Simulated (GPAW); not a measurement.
# Dielectric function and optical constants of TePb

Aim: the dielectric function of TePb, and the optical constants that follow from it.

Program: GPAW 26.7.0. Level of theory: DFT, LDA, plane-wave PAW (GPAW data sets), scalar-relativistic, RPA, optical limit. Results are calculated unless marked as measured.

This is a report of a sequence of runs, with most program output left out.

### 1. The starting structure

It takes space group Fm-3m (No. 225, cubic). Conventional cell: a = 6.462 Å, b = 6.462 Å, c = 6.462 Å, α = 90.00°, β = 90.00°, γ = 90.00°. Nearest to Pb lie 6 Te at 3.23 Å. Nearest to Te lie 6 Pb at 3.23 Å. Farther neighbours and most contacts between anions are not listed.

### 2. Ground state

The self-consistent density comes first; it also tells whether there is a gap, which decides the occupations and the need for a Drude term.

This step: DFT, LDA, plane-wave PAW (GPAW data sets), scalar-relativistic, ground state (GPAW 26.7.0).

gs.py reads:

```python
from ase import Atoms
from ase.dft.bandgap import bandgap
from gpaw import GPAW, PW, FermiDirac

atoms = Atoms(['Pb', 'Te'],
              cell=[[0.000000000000, 3.231000000000, 3.231000000000],
                    [3.231000000000, 0.000000000000, 3.231000000000],
                    [3.231000000000, 3.231000000000, 0.000000000000]],
              scaled_positions=[[0.000000000000, 0.000000000000, 0.000000000000],
                                [0.500000000000, 0.500000000000, 0.500000000000]],
              pbc=[True, True, True])
atoms.calc = GPAW(mode=PW(500), xc='LDA', kpts={'size': (6, 6, 6), 'gamma': True},
                  occupations=FermiDirac(0.05), maxiter=150, txt='gs.txt')
print('energy (eV)', atoms.get_potential_energy())
print('Fermi level (eV)', atoms.calc.get_fermi_level())
print('valence electrons', atoms.calc.get_number_of_electrons())
print('gap (eV)', bandgap(atoms.calc, output=None)[0])
print('direct gap (eV)', bandgap(atoms.calc, direct=True, output=None)[0])
atoms.calc.write('gs.gpw')
```

Run with:

```bash
> OMP_NUM_THREADS=1 python gs.py
```

Elapsed: 5.8 s, on 1 thread of Arm Neoverse V2, shared host; peak memory 0.14 GiB.

This step gave:

* energy: -9.086 eV
* Fermi energy: 5.644 eV
* gap on the k-mesh: 0.6153 eV
* direct gap on the mesh: 0.6153 eV
* electrons: 20

There is a gap, 0.62 eV on this mesh (points off the mesh can give less), so no carriers' term is needed.

### 3. Bands for the response

At the fixed density, many empty bands are solved on the mesh of the response, since the spectrum sums over them.

This step: DFT, LDA, plane-wave PAW (GPAW data sets), scalar-relativistic, bands at fixed density (GPAW 26.7.0).

nscf.py reads:

```python
from ase.dft.bandgap import bandgap
from gpaw import GPAW, FermiDirac

calc = GPAW('gs.gpw').fixed_density(kpts={'size': (9, 9, 9), 'gamma': True}, nbands=48, convergence={'bands': 42},
                                    occupations=FermiDirac(0.001), txt='nscf.txt')
print('gap (eV)', bandgap(calc, output=None)[0])
print('direct gap (eV)', bandgap(calc, direct=True, output=None)[0])
print('top band over the Fermi level (eV)', min(calc.get_eigenvalues(kpt=k)[41] for k in range(len(calc.get_ibz_k_points()))) - calc.get_fermi_level())
calc.write('full.gpw', mode='all')
```

Run with:

```bash
> OMP_NUM_THREADS=1 python nscf.py
```

Run time: 65 s. Hardware: 1 thread; peak memory 0.2 GiB.

Numbers from this step:

```
gap on the k-mesh      : 0.8111 eV
direct gap on the mesh : 0.8111 eV
```

### 4. Dielectric function, RPA

Local fields let the induced charge screen the field inside the cell, which as a rule lowers ε, most along directions where the density is uneven.

This step: DFT, LDA, plane-wave PAW (GPAW data sets), scalar-relativistic, RPA, optical limit (GPAW 26.7.0).

df.py reads:

```python
from gpaw.response.df import DielectricFunction

df = DielectricFunction('full.gpw', frequencies={'type': 'nonlinear', 'domega0': 0.03, 'omega2': 8},
                        ecut=50,
                        eta=0.15,
                        nbands=42,
                        txt='df.txt')
for direction in ['x']:
    df.get_dielectric_function(xc='RPA', direction=direction, filename=f'df_{direction}.csv')
```

Run with:

```bash
> OMP_NUM_THREADS=1 python df.py
```

Run time: 9.2 s. Hardware: 1 thread; peak memory 0.3 GiB.

This step gave:

- electronic dielectric constant ε∞, mean over x, y and z (by symmetry where fewer were run): 29.13

Some rows of df_x.csv (energy; Re and Im without local fields; Re and Im with them):

```text
0.000000, 31.448919, 0.000000, 29.126733, 0.000000
0.460735, 33.465694, 1.516251, 30.960013, 1.377626
0.943989, 41.651869, 6.211865, 38.322174, 5.614969
1.451455, 51.471338, 30.569475, 46.839730, 26.917386
1.984998, -6.424126, 57.621253, -3.140675, 54.086179
2.546682, -23.422630, 23.500404, -22.050622, 24.649452
3.138794, -11.776363, 9.881375, -11.653784, 10.001511
3.763875, -8.246332, 4.658375, -8.436651, 4.796427
4.424758, -4.297892, 2.968814, -4.721058, 2.929232
5.124608, -1.051019, 2.241869, -1.861066, 1.911290
5.866977, 0.088812, 3.826497, -0.572969, 2.781644
6.655862, -0.435832, 4.957946, -0.333605, 3.359563
7.495775, -2.719819, 3.254769, -1.991368, 3.047952
8.391833, -1.438436, 1.846311, -1.274035, 1.560580
9.349861, -1.207785, 1.501216, -1.045012, 1.182264
10.376517, -1.213863, 1.180791, -0.692017, 1.110435
11.479449, -0.733565, 0.815787, -0.437405, 0.780951
12.667487, -0.402575, 0.642466, -0.180411, 0.566151
13.950874, -0.147582, 0.401043, -0.028941, 0.374726
```

Sum at mesh points, not converged in k; values under the direct gap are tails of Lorentzian lines. Table of Im ε, E ∥ x by photon energy; read off at these points:

photon energy (eV), Im ε, E ∥ x and a bar:
```
     0.00        0.0 
     0.50        1.6 #
     1.00        6.8 ###
     1.50       31.3 ##############
     1.80       68.9 ##############################
     2.00       52.8 #######################
     2.50       27.3 ############
     3.00       10.9 #####
     3.50        7.0 ###
     4.00        3.7 ##
     4.50        2.8 #
     5.00        1.8 #
     5.50        2.1 #
     6.00        2.9 #
     6.50        3.0 #
     7.00        3.8 ##
     7.50        3.0 #
     8.00        2.2 #
     8.50        1.5 #
     9.00        1.6 #
     9.50        1.1 
    10.00        1.3 #
    10.50        1.0 
    11.00        1.0 
    11.50        0.8 
    12.00        0.7 
    12.50        0.6 
    13.00        0.5 
    13.50        0.6
```

The reflectivity at normal incidence, E ∥ x has structure finer than the step of the table below, so its rows give means over 0.5 eV, whole bins alone (the curve runs from 0 to 14.0 eV). Peaks (eV: height): 2.70: 77.3, 7.67: 46.5, 10.45: 35.6, 11.18: 38.0, 12.42: 32.1.

Sum at mesh points, not converged in k. Reflectivity at normal incidence, E ∥ x against photon energy; means over each step:

```csv
photon energy (eV),"reflectivity at normal incidence, E ∥ x (%)"
0.5,48.7
1.0,53.5
1.5,60.8
2.0,69.1
2.5,75.3
3.0,73.5
3.5,71.8
4.0,70.3
4.5,66.9
5.0,55.5
5.5,34.3
6.0,27.6
6.5,29.9
7.0,34.4
7.5,43.2
8.0,43.8
8.5,40.5
9.0,38.0
9.5,36.7
10.0,32.4
10.5,32.9
11.0,34.1
11.5,33.9
12.0,27.0
12.5,29.5
13.0,25.2
13.5,20.9
```

The loss function −Im 1/ε at q → 0, E ∥ x has structure finer than the step of the table below, so its rows give means over 0.5 eV, whole bins alone (the curve runs from 0 to 14.0 eV). Peaks (eV: height): 13.08: 2.14.

Sum at mesh points, not converged in k; values under the direct gap are tails of Lorentzian lines. Loss function −Im 1/ε at q → 0, E ∥ x against energy loss; means over each step:

```csv
energy loss (eV),"loss function −Im 1/ε at q → 0, E ∥ x"
0.5,0.00165
1.0,0.00457
1.5,0.00989
2.0,0.0173
2.5,0.0220
3.0,0.0368
3.5,0.0492
4.0,0.0700
4.5,0.100
5.0,0.207
5.5,0.367
6.0,0.327
6.5,0.299
7.0,0.251
7.5,0.241
8.0,0.302
8.5,0.408
9.0,0.443
9.5,0.597
10.0,0.605
10.5,0.727
11.0,0.725
11.5,1.00
12.0,1.23
12.5,1.37
13.0,1.86
13.5,1.77
```

Sum at mesh points, not converged in k; values under the direct gap are tails of Lorentzian lines. Table of Im ε, E ∥ x by photon energy; read off at these points:

```csv
photon energy (eV),without local fields,with local fields
0.00,0,0
0.50,1.71,1.55
1.00,7.50,6.75
1.50,35.9,31.3
1.80,76.9,68.9
2.00,56.3,52.8
2.50,26.1,27.3
3.00,10.7,10.9
3.50,6.97,6.98
4.00,3.71,3.70
4.50,2.79,2.77
5.00,2.03,1.82
5.50,2.80,2.11
6.00,4.13,2.87
6.50,4.22,2.97
7.00,5.00,3.81
7.50,3.23,3.03
8.00,2.46,2.19
8.50,1.88,1.55
9.00,1.99,1.57
9.50,1.54,1.05
10.00,1.60,1.34
10.50,1.06,0.994
11.00,1.02,1.05
11.50,0.803,0.773
12.00,0.822,0.716
12.50,0.600,0.585
13.00,0.500,0.480
13.50,0.563,0.577
```

At chosen wavelengths:

```csv
wavelength (nm),n,k,R (%),1/α
1550,5.95,0.331,50.8,372 nm
1064,6.81,1.026,56.1,82 nm
800,7.48,2.512,61.7,25 nm
532,3.52,5.686,73.3,7.4 nm
405,1.39,3.765,72.1,8.6 nm
308,0.74,2.540,68.9,9.6 nm
193,1.09,1.413,31.5,11 nm
```

Below the direct gap, k and the depth come from the tails of the Lorentzian lines, not from transitions.

### 5. Summary of results

```
electronic dielectric constant ε∞, mean over x, y and z (by symmetry where fewer were run) (RPA) : 29.1
```

At this level (LDA, RPA) TePb has ε∞ = 29.1 and n = 5.95 at 1550 nm. On the mesh the gap is 0.81 eV and the least direct gap 0.81 eV. Local fields change the static value along x from 31.45 to 29.13 (-7 %). Excitons and phonon-assisted transitions are missing; LDA gaps are as a rule too small, which pulls the onset down and ε∞ up, while the missing spin-orbit coupling works the other way with such heavy atoms. Spin-orbit coupling is left out although heavy atoms are present. The sum runs over mesh points 0.19 Å⁻¹ apart with no interpolation, so peaks are partly noise of the mesh; over so small a direct gap single mesh points weigh heavily, so ε∞, n and their changes from run to run can be far off.

[Machine, clock and banner lines and Python warnings are left out of the logs.]

[Logs are printed without paths, hosts, clocks, repeated set-up lines and the standing remarks that a program may print on its own settings, such as how far it seeks lower states.]

[Hosts, paths, dates, database ids (printed as entryN), source tags and the programs' standing remarks are cut or masked in the printed files.]
